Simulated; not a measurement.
**One crystal, many levels of theory: NaNbO3 (Lueshite)**

Wanted: a ladder of band gaps for NaNbO3 (Lueshite), from density functionals to G0W0.

Calculated with an electronic-structure code; density functionals, hybrids and G0W0, plane waves, PAW.

The database entry behind the starting cell is an old determination (1925), so it need not match the best structure at ambient conditions.

### Step 1. Starting point

It takes space group Pm-3m (No. 221, cubic). Conventional cell: a = 3.906 Å, b = 3.906 Å, c = 3.906 Å, α = 90.00°, β = 90.00°, γ = 90.00°. Nearest to Na lie 12 O at 2.76 Å. Nearest to Nb lie 6 O at 1.95 Å. O has 2 Nb at 1.95 Å and 4 Na at 2.76 Å nearest. Farther neighbours and most contacts between anions are not listed.

The cell and positions come from the Crystallography Open Database and are kept as given unless a step says otherwise. The default PAW set here is soft_1. Its files were made with PBE; for other functionals the partial waves and projectors stay those of PBE.

### Step 2. LDA on the 6×6×6 mesh

Levels along a band path and on the mesh show where this functional puts the band edges.

This step: DFT, LDA, plane waves, PAW.

input.yaml

```yaml
crystal:
  lattice:
    - [3.906, 0.0, 0.0]
    - [0.0, 3.906, 0.0]
    - [0.0, 0.0, 3.906]
  atoms:
    - { symbol: Na, position: [0.0, 0.0, 0.0] }
    - { symbol: Nb, position: [0.5, 0.5, 0.5] }
    - { symbol: O, position: [0.5, 0.5, 0.0] }
    - { symbol: O, position: [0.0, 0.5, 0.5] }
    - { symbol: O, position: [0.5, 0.0, 0.5] }
kpoints:
  mp_grid: { grid: [6, 6, 6] }
  band_path:
    path:
      - [[0.0, 0.0, 0.0], [0.0, 0.5, 0.0], [0.5, 0.5, 0.0], [0.0, 0.0, 0.0], [0.5, 0.5, 0.5], [0.0, 0.5, 0.0]]
      - [[0.5, 0.5, 0.5], [0.5, 0.5, 0.0]]
    npoints: 10
hamiltonian:
  xc: lda
  pseudopotentials: { kind: paw, paw: { folder: "./paw" } }
scf:
  occupations: { method: fermi_dirac, width: 0.02 }
  n_extra_bands: 5
output:
  eigenvalues: true
  write_density: true
  write_potential: true
  elf: true
  volumetric_format: npy
```

Started as:

```sh
dft run input.yaml --threads 3 --pin off --max-ram 92160MiB --backend cuda --events-out ev --progress --plain --runs-dir out --devices 1 --max-vram 13GiB
```

Numbers of over 12 decimals in the logs are rounded to 6 here.

What it wrote:

```text
Warning: <dir> the record states the generating functional pbe (its physics header spells it `PBE`), which answers neither for hamiltonian.xc's functional nor for the lda family's — results may be inconsistent (PPs are generated against a specific XC)
Warning: <dir> the record states the generating functional pbe (its physics header spells it `PBE`), which answers neither for hamiltonian.xc's functional nor for the lda family's — results may be inconsistent (PPs are generated against a specific XC)
Warning: <dir> the record states the generating functional pbe (its physics header spells it `PBE`), which answers neither for hamiltonian.xc's functional nor for the lda family's — results may be inconsistent (PPs are generated against a specific XC)
scf.n_extra_bands = 5 over 20 filled bands (N_el = 40.0): the run solves 25 bands
GPUs: using 1 of 1 available (devices: 1).
Engine: dft, x86_64-unknown-linux-gnu
Pseudopotentials: kind: paw
Pseudopotential: Na, paw, valence charge 9, recommended cutoff 420 eV (normal), <dir>
Pseudopotential: Nb, paw, valence charge 13, recommended cutoff 420 eV (normal), <dir>
Pseudopotential: O, paw, valence charge 6, recommended cutoff 420 eV (normal), <dir>
Functional definition: SPW92
  exchange = slater_x
  correlation = pw_c
device memory: the entry about to start is reckoned to put 0.9 GiB on a device that reports 59.5 GiB free (of which the cap on the GPU budget leaves the run 13.0 GiB)
GPU FFT provider: cuFFT
GPU libraries: cuBLAS 13.8.2, cuFFT 12.4.0, cuSOLVER 12.3.4
Crystal: 5 atoms, lattice volume = 59.593 Å³
Basis set: ecut = 420 eV, 1189 PW (Γ)
Bands: 25, of which v1, the nominal top of the filled ones, is band 20 counted from 1 (19 counted from 0)
Symmetry: 48 space group operations
Space group: Pm-3m (ITA 221), of the structure as read, at distance tolerance 3.9e-5 Å
k-points: 20 of 216
Non-local potential: Na, projectors of the file, l = 0: 3, l = 1: 2, l = 2: 1
Non-local potential: Nb, projectors of the file, l = 0: 3, l = 1: 2, l = 2: 2, l = 3: 1
Non-local potential: O, projectors of the file, l = 0: 2, l = 1: 2, l = 2: 1
PAW form: soft (Blöchl's): semilocal exchange-correlation on the pseudo side does not see the compensation charge
PAW frozen core: Na, regenerated for the run's functional, and the local potential with it (the file was generated under x = pbe(κ = 0.804, μ = 0.219515), c = pbe(β = 0.066725))
PAW frozen core: Nb, regenerated for the run's functional, and the local potential with it (the file was generated under x = pbe(κ = 0.804, μ = 0.219515), c = pbe(β = 0.066725))
PAW frozen core: O, regenerated for the run's functional, and the local potential with it (the file was generated under x = pbe(κ = 0.804, μ = 0.219515), c = pbe(β = 0.066725))
PAW one-centre angular grid: Na, 110 points (default); XC on 64 Gauss nodes
PAW one-centre angular grid: Nb, 590 points (default); XC on 64 Gauss nodes
PAW one-centre angular grid: O, 110 points (default); XC on 64 Gauss nodes
Initial density: superposition of atomic densities (chi_scale 0.1, normalization cell, long waves kept (reshape's long-wave potential 0.01 eV rms))
Initial wavefunctions: pseudopotential atomic-orbital guess
GPU buffer pool allocated for 19683 grid points (all kernels)
GPU transforms: local potential and band sums: pruned to the plane-wave sphere, on 25×27×27
Functional: x = slater, c = lda
SCF iter   1: F=—  HF=-7581.367640 eV  |F-HF|=—  |Δ(HF+E_count)|=         —  Δρ=8.67e-2  dr2=4.06e0  ethr=3.10e-3  ⟨swp⟩=5.9  Hψ=2201  notcnv=0
preconditioner: auto → Resta (q_TF=auto, 2.553 Å⁻¹)  ε∞=3.6  [insulator: Δε(μ)=3.125 eV  Ē_g=16.311 eV  σ=0.020 eV  W_gap=1.00  n_scr=18 (ndim 8)  ℏωp=26.3 eV  f_vac=0.000  D(μ)=0.00/eV (n_scr^D=0)  ε∞_Penn≈3.6]
SCF iter   2: F=—  HF=-7580.344985 eV  |F-HF|=—  |Δ(HF+E_count)|=    1.02e0  Δρ=4.33e-2  dr2=5.64e-1  ethr=3.10e-3  ⟨swp⟩=2.4  Hψ=1127  notcnv=0  defer=20
SCF iter   3: F=—  HF=-7580.207877 eV  |F-HF|=—  |Δ(HF+E_count)|=   1.37e-1  Δρ=1.80e-2  dr2=1.28e-1  ethr=1.41e-3  ⟨swp⟩=2.5  Hψ=787  notcnv=0  defer=20
SCF iter   4: F=—  HF=-7580.173766 eV  |F-HF|=—  |Δ(HF+E_count)|=   3.41e-2  Δρ=2.76e-3  dr2=6.25e-3  ethr=3.19e-4  ⟨swp⟩=3.1  Hψ=838  notcnv=0  defer=20
SCF iter   5: F=—  HF=-7580.171745 eV  |F-HF|=—  |Δ(HF+E_count)|=   2.02e-3  Δρ=1.14e-3  dr2=6.55e-4  ethr=1.56e-5  ⟨swp⟩=2.1  Hψ=1043  notcnv=0  defer=20
SCF iter   6: F=—  HF=-7580.171692 eV  |F-HF|=—  |Δ(HF+E_count)|=   5.30e-5  Δρ=2.13e-4  dr2=2.48e-5  ethr=1.64e-6  ⟨swp⟩=2.0  Hψ=759  notcnv=0  defer=20
SCF iter   7: F=—  HF=-7580.171712 eV  |F-HF|=—  |Δ(HF+E_count)|=   2.02e-5  Δρ=3.46e-5  dr2=7.07e-7  ethr=6.19e-8  ⟨swp⟩=2.1  Hψ=745  notcnv=0  defer=20
SCF iter   8: F=-7580.171713 eV  HF=-7580.171713 eV  |F-HF|=1.81e-8  |Δ(HF+E_count)|=   1.87e-7  Δρ=5.29e-6  dr2=2.88e-8  ethr=2.50e-10  ⟨swp⟩=8.1  Hψ=1629  notcnv=0
SCF 1 converged in 8 iterations: F = -7580.171713 eV  dr2 = 2.88e-8
[...]
device memory: the entry about to start is reckoned to put 1.3 GiB on a device that reports 60.7 GiB free (of which the cap on the GPU budget leaves the run 13.0 GiB)
NSCF: frozen V_eff on 62 k-points, pencils in batches of 32, up to order 112
SCF converged after 8 iterations
Free energy (F): -7580.171713 eV
Harris-Foulkes:  -7580.171713 eV  (|F-HF|=1.81e-8)
Internal energy: -7580.171713 eV  (E = F + TS)
E sigma→0 (E₀):  -7580.171713 eV
Fermi energy:    8.242894 eV
--- Per-component energies (eV) ---
  E_band       = -372.505505
  E_kinetic    = 993.016747
  E_local      = -3196.811105  (includes V_loc(G=0)·N_el)
  E_nonlocal   = 534.670866
  E_hartree    = 1084.025462
  E_xc         = -413.533525
  E_vxc        = -520.793938  (∫ρ·V_xc dr)
  E_paw        = -3701.616471  (= ΣΔE_a)
  E_vpaw       = -350.645890  (= ΣTr[D̂ρ^β])
  E_aug_tail   = 0.002345  (compensation charges beyond the density's cutoff)
  E_ewald      = -2880.783380
  E_core_change = 0.857348  (= ΣΔE_core)
  E_smearing   = -0.000000  (= −TS)
  E_closure    = -0.000000  (closes the sum)
  Σ components = -7580.171713   (vs F -7580.171713, Δ=0.00e0)
--- Band table (eV; the first three rows and the last of 20) ---
  k-point 0: bands = [... 16 lower, 6.2182, 6.6487, 6.6487, 6.6487, 9.0748, 9.0748, 9.0748, 12.1185, ... 1 higher]
  k-point 1: bands = [... 16 lower, 5.8190, 6.1137, 6.5762, 6.5762, 9.0962, 9.9215, 9.9215, 12.6223, ... 1 higher]
  k-point 2: bands = [... 16 lower, 5.3871, 5.9127, 6.5589, 6.5589, 9.1398, 11.3063, 11.3063, 13.5773, ... 1 higher]
  k-point 19: bands = [... 16 lower, 2.7839, 7.3963, 7.3963, 7.3963, 13.2528, 13.2528, 13.2528, 14.5790, ... 1 higher]
```

The job ended after 17 s (1 × NVIDIA H100 80GB HBM3 (shared by 6 runs) with 3 threads of AMD EPYC 7R13 (Zen 3), shared host; peak memory 0.93 GiB; 3 s of CPU time).

This step gave:

```
filled bands         : 20
gap                  : 1.678 eV
valence top at       : R
conduction bottom at : Γ
least direct gap     : 2.426 eV
```

Over mesh and path the gap is 1.678 eV, from k = (0.500, 0.500, 0.500) to k = Γ. The least direct gap found is 2.426 eV, at k = Γ. The program's warnings for this run: pseudo functional mismatch.

### Step 3. LDA+SOC on the 6×6×6 mesh

This run has two-component orbitals with spin-orbit coupling.

This step: DFT, LDA with spin-orbit coupling, plane waves, PAW.

input.yaml

```yaml
crystal:
  lattice:
    - [3.906, 0.0, 0.0]
    - [0.0, 3.906, 0.0]
    - [0.0, 0.0, 3.906]
  atoms:
    - { symbol: Na, position: [0.0, 0.0, 0.0] }
    - { symbol: Nb, position: [0.5, 0.5, 0.5] }
    - { symbol: O, position: [0.5, 0.5, 0.0] }
    - { symbol: O, position: [0.0, 0.5, 0.5] }
    - { symbol: O, position: [0.5, 0.0, 0.5] }
kpoints:
  mp_grid: { grid: [6, 6, 6] }
  band_path:
    path: [[0.0, 0.0, 0.0], [0.0, 0.5, 0.0], [0.5, 0.5, 0.0], [0.5, 0.5, 0.5]]
    npoints: 1
hamiltonian:
  xc: lda
  pseudopotentials: { kind: paw_fr, paw: { folder: "./paw" } }
scf:
  occupations: { method: fixed }
  n_extra_bands: 10
magnetization:
  noncollinear: true
  spin_orbit: true
output:
  eigenvalues: true
```

What it wrote:

```text
[...]
GPUs: using 1 of 1 available (devices: 1).
[...]
non-collinear run that drives no moment, with spin-orbit: no starting moment large enough to seed its density (crystal.atoms[].spin), no starting occupations that ask for one, no magnetisation constraint and no magnetic field, so the semilocal B_xc is pinned to zero
[...]
GPU FFT provider: cuFFT
GPU libraries: cuBLAS 13.8.2, cuFFT 12.4.0, cuSOLVER 12.3.4
Crystal: 5 atoms, lattice volume = 59.593 Å³
Basis set: ecut = 420 eV, 1189 PW (Γ)
Bands: 50, of which v1, the nominal top of the filled ones, is band 40 counted from 1 (39 counted from 0)
Symmetry: 48 space group operations + 48 with time reversal
[...]
k-points: 20 of 216
Projection manifold: j_resolved (fully-relativistic pseudo-atomic orbitals)
[...]
GPU buffer pool allocated for 19683 grid points (all kernels)
[...]
Absolute magnetization: 0.0000 μB (∫|m|)
  site 0: m = (+0.0000, +0.0000, +0.0000) μB, |m| = 0.0000 μB  (R = 1.14 Å)
  site 1: m = (+0.0000, +0.0000, +0.0000) μB, |m| = 0.0000 μB  (R = 0.81 Å)
  site 2: m = (+0.0000, +0.0000, +0.0000) μB, |m| = 0.0000 μB  (R = 0.81 Å)
  site 3: m = (+0.0000, +0.0000, +0.0000) μB, |m| = 0.0000 μB  (R = 0.81 Å)
  site 4: m = (+0.0000, +0.0000, +0.0000) μB, |m| = 0.0000 μB  (R = 0.81 Å)
Free energy (F): -7581.162814 eV
[...]
Internal energy: -7581.162814 eV  (E = F + TS)
E sigma→0 (E₀):  -7581.162814 eV
Fermi energy:    7.402777 eV
[...]
--- Band table (eV; the first three rows and the last of 20) ---
  k-point 0: bands = [... 36 lower, 6.6920, 6.6920, 6.6920, 6.6920, 9.0377, 9.0377, 9.0377, 9.0377, ... 6 higher]
  k-point 1: bands = [... 36 lower, 6.5338, 6.5338, 6.6223, 6.6223, 9.0944, 9.0944, 9.8863, 9.8863, ... 6 higher]
  k-point 2: bands = [... 36 lower, 6.5159, 6.5159, 6.6040, 6.6040, 9.1399, 9.1399, 11.2693, 11.2693, ... 6 higher]
  k-point 19: bands = [... 36 lower, 7.4028, 7.4028, 7.4028, 7.4028, 13.2098, 13.2098, 13.2098, 13.2098, ... 6 higher]
[key lines of the parts left out:]
SCF converged after 8 iterations
Magnetization: |M| = 0.0000 μB,  M = (+0.0000, +0.0000, +0.0000) μB
```

Elapsed: 10 s, on 1 × NVIDIA H100 80GB HBM3 (shared by 6 runs) with 3 threads; peak memory 0.9 GiB.

Numbers from this step:

```
gap                  : 1.635 eV
valence top at       : R
conduction bottom at : Γ
least direct gap     : 2.346 eV
```

Over mesh and listed points the gap is 1.635 eV, from k = (0.500, 0.500, 0.500) to k = Γ. The least direct gap found is 2.346 eV, at k = Γ. LDA+SOC against LDA: 1.635 − 1.678 = −0.043 eV, with the same mesh, set of files (read in its fully relativistic form for the spin-orbit run) and cutoff, and both edges at the same k points. The spin-orbit run sees mesh and listed points alone, so its gap is an upper bound: the coupling can move an edge off these points, and the change over the zone, its sign included where it is small, is not known. The program's warnings for this run: pseudo functional mismatch.

### Step 4. r2SCAN on the 6×6×6 mesh

r2SCAN is a meta-GGA: it depends on the kinetic-energy density as well as on the density and its gradient.

This step: DFT, r2SCAN, plane waves, PAW.

input.yaml, the sections that differ from step 3:

```yaml
hamiltonian:
  xc: r2scan
  pseudopotentials: { kind: paw, paw: { folder: "./paw" } }
scf:
  occupations: { method: fixed }
  n_extra_bands: 5
# crystal, kpoints, output: as in step 3
# magnetization: removed
```

What it wrote:

```text
[...]
GPUs: using 1 of 1 available (devices: 1).
[...]
GPU FFT provider: cuFFT
GPU libraries: cuBLAS 13.8.2, cuFFT 12.4.0, cuSOLVER 12.3.4
Crystal: 5 atoms, lattice volume = 59.593 Å³
Basis set: ecut = 500 eV, 1503 PW (Γ), exchange–correlation on 120×120×120 points (64 copies of the dense FFT grid, shifted against one another)
[...]
--- Band table (eV; the first three rows and the last of 20) ---
  k-point 0: bands = [... 16 lower, 6.1871, 6.6134, 6.6134, 6.6134, 9.5638, 9.5638, 9.5638, 13.0921, ... 1 higher]
  k-point 1: bands = [... 16 lower, 5.8184, 6.0880, 6.5430, 6.5430, 9.5840, 10.3675, 10.3675, 13.5876, ... 1 higher]
  k-point 2: bands = [... 16 lower, 5.3717, 5.8982, 6.5233, 6.5233, 9.6247, 11.7340, 11.7340, 13.8708, ... 1 higher]
  k-point 19: bands = [... 16 lower, 2.7931, 7.3896, 7.3896, 7.3896, 13.6967, 13.6967, 13.6967, 15.7616, ... 1 higher]
[key lines of the parts left out:]
SCF converged after 8 iterations
Free energy (F): -7763.725692 eV
Fermi energy:    7.389590 eV
```

It took 13 s on 1 × NVIDIA H100 80GB HBM3 (shared by 6 runs) with 3 threads; peak memory 0.93 GiB; 3.2 s of CPU time.

This step gave:

```yaml
gap: 2.174 eV
valence_top_at: R
conduction_bottom_at: Γ
least_direct_gap: 2.950 eV
```

Over mesh and listed points the gap is 2.174 eV, from k = (0.500, 0.500, 0.500) to k = Γ. The least direct gap found is 2.950 eV, at k = Γ. r2SCAN against LDA: 2.174 − 1.678 = +0.496 eV. The runs also differ in plane-wave cutoff (420 eV and 500 eV), so how much of this comes from the functional alone is not known.

### Step 5. HSE06 on the 4×4×4 mesh

HSE06 mixes in a quarter of exact exchange at short range.

This step: DFT, HSE06, plane waves, PAW.

input.yaml: that of step 4 with these lines changed.

```diff
@@ -12,3 +12,3 @@
 kpoints:
-  mp_grid: { grid: [6, 6, 6] }
+  mp_grid: { grid: [4, 4, 4] }
   band_path:
@@ -17,3 +17,3 @@
 hamiltonian:
-  xc: r2scan
+  xc: hse06
   pseudopotentials: { kind: paw, paw: { folder: "./paw" } }
```

What it wrote:

```text
[...]
GPUs: using 1 of 1 available (devices: 1).
[...]
davidson cushion auto → on  (no smearing: the cushion is to keep the highest requested band from converging to the state above it; pin scf.eigensolver.cushion to override)
[...]
GPU FFT provider: cuFFT
GPU libraries: cuBLAS 13.8.2, cuFFT 12.4.0, cuSOLVER 12.3.4
Crystal: 5 atoms, lattice volume = 59.593 Å³
Basis set: ecut = 420 eV, 1189 PW (Γ)
[...]
Fermi energy:    6.705153 eV
[...]
--- Band table (eV; the first three rows and the last of 10) ---
  k-point 0: bands = [... 16 lower, 5.4548, 5.8660, 5.8660, 5.8660, 9.7612, 9.7612, 9.7612, 13.2981, ... 1 higher]
  k-point 1: bands = [... 16 lower, 4.7504, 5.2445, 5.7775, 5.7775, 9.8063, 11.3703, 11.3703, 14.2339, ... 1 higher]
  k-point 2: bands = [... 16 lower, 4.3945, 5.0451, 5.7705, 5.7705, 9.8523, 12.8317, 12.8317, 14.2422, ... 1 higher]
  k-point 9: bands = [... 16 lower, 1.6491, 6.7052, 6.7052, 6.7052, 14.2897, 14.2897, 14.2897, 15.8691, ... 1 higher]
[key lines of the parts left out:]
Free energy (F): -7747.616454 eV
```

Run time: 25 s. Hardware: 1 × NVIDIA H100 80GB HBM3 (shared by 6 runs) with 3 threads; peak memory 1.1 GiB; 10 s of CPU time.

This step gave:

```yaml
gap: 3.056 eV
valence_top_at: R
conduction_bottom_at: Γ
least_direct_gap: 3.895 eV
exact_exchange_fraction: 0.25
```

Over mesh and listed points the gap is 3.056 eV, from k = (0.500, 0.500, 0.500) to k = Γ. The least direct gap found is 3.895 eV, at k = Γ. HSE06 against LDA: 3.056 − 1.678 = +1.378 eV. The runs also differ in mesh (6×6×6 and 4×4×4), so how much of this comes from the functional alone is not known.

### Step 6. PBE0 on the 4×4×4 mesh

PBE0 mixes in a quarter of exact exchange at all distances.

This step: DFT, PBE0, plane waves, PAW.

input.yaml: that of step 5 with these lines changed.

```diff
@@ -17,3 +17,3 @@
 hamiltonian:
-  xc: hse06
+  xc: pbe0
   pseudopotentials: { kind: paw, paw: { folder: "./paw" } }
```

What it wrote:

```text
[...]
GPUs: using 1 of 1 available (devices: 1).
[...]
GPU FFT provider: cuFFT
GPU libraries: cuBLAS 13.8.2, cuFFT 12.4.0, cuSOLVER 12.3.4
Crystal: 5 atoms, lattice volume = 59.593 Å³
Basis set: ecut = 420 eV, 1189 PW (Γ)
Bands: 25, of which v1, the nominal top of the filled ones, is band 20 counted from 1 (19 counted from 0)
Symmetry: 48 space group operations
[...]
k-points: 10 of 64
[...]
Fermi energy:    6.307797 eV
[...]
--- Band table (eV; the first three rows and the last of 10) ---
  k-point 0: bands = [... 16 lower, 5.0705, 5.4837, 5.4837, 5.4837, 10.1118, 10.1118, 10.1118, 13.6441, ... 1 higher]
  k-point 1: bands = [... 16 lower, 4.3540, 4.8490, 5.3941, 5.3941, 10.1578, 11.7431, 11.7431, 14.6019, ... 1 higher]
  k-point 2: bands = [... 16 lower, 3.9939, 4.6404, 5.3868, 5.3868, 10.2046, 13.2230, 13.2230, 14.6102, ... 1 higher]
  k-point 9: bands = [... 16 lower, 1.2253, 6.3078, 6.3078, 6.3078, 14.6859, 14.6859, 14.6859, 16.2315, ... 1 higher]
[key lines of the parts left out:]
Free energy (F): -7747.689896 eV
```

The job ended after 17 s (1 × NVIDIA H100 80GB HBM3 (shared by 6 runs) with 3 threads; peak memory 1.1 GiB).

Numbers from this step:

```yaml
gap: 3.804 eV
valence_top_at: R
conduction_bottom_at: Γ
least_direct_gap: 4.628 eV
exact_exchange_fraction: 0.25
```

Over mesh and listed points the gap is 3.804 eV, from k = (0.500, 0.500, 0.500) to k = Γ. The least direct gap found is 4.628 eV, at k = Γ. PBE0 against HSE06: 3.804 − 3.056 = +0.748 eV, with the same mesh, files and cutoff, and both edges at the same k points.

(Continued in part 2 of 2.)

[Paths, hosts, dates, memory and timing lines, banners, echoed tables and standing remarks are left out of the program output.]

[Logs are printed without paths, hosts, clocks, repeated set-up lines and the standing remarks that a program may print on its own settings, such as how far it seeks lower states.]

[Runs of the session that timed out or met a known fault of the program may be left out.]

[Cells called generated may have been cut or substituted from an entry of the Crystallography Open Database or the Materials Project.]

[Hosts, paths, dates, database ids (printed as entryN), source tags and the programs' standing remarks are cut or masked in the printed files.]

[Where an RPA ε∞ is given, it is that of the G0W0 mesh and is not shown converged in it. Names of k-points follow the symmetry that the program found, which can be lower than the space group named. Band edges on a path are those of the sampled points; other points can move an edge, and change direct to indirect where valleys lie close.]

[Hybrid gaps are those of their k-mesh and are not shown converged in it.]
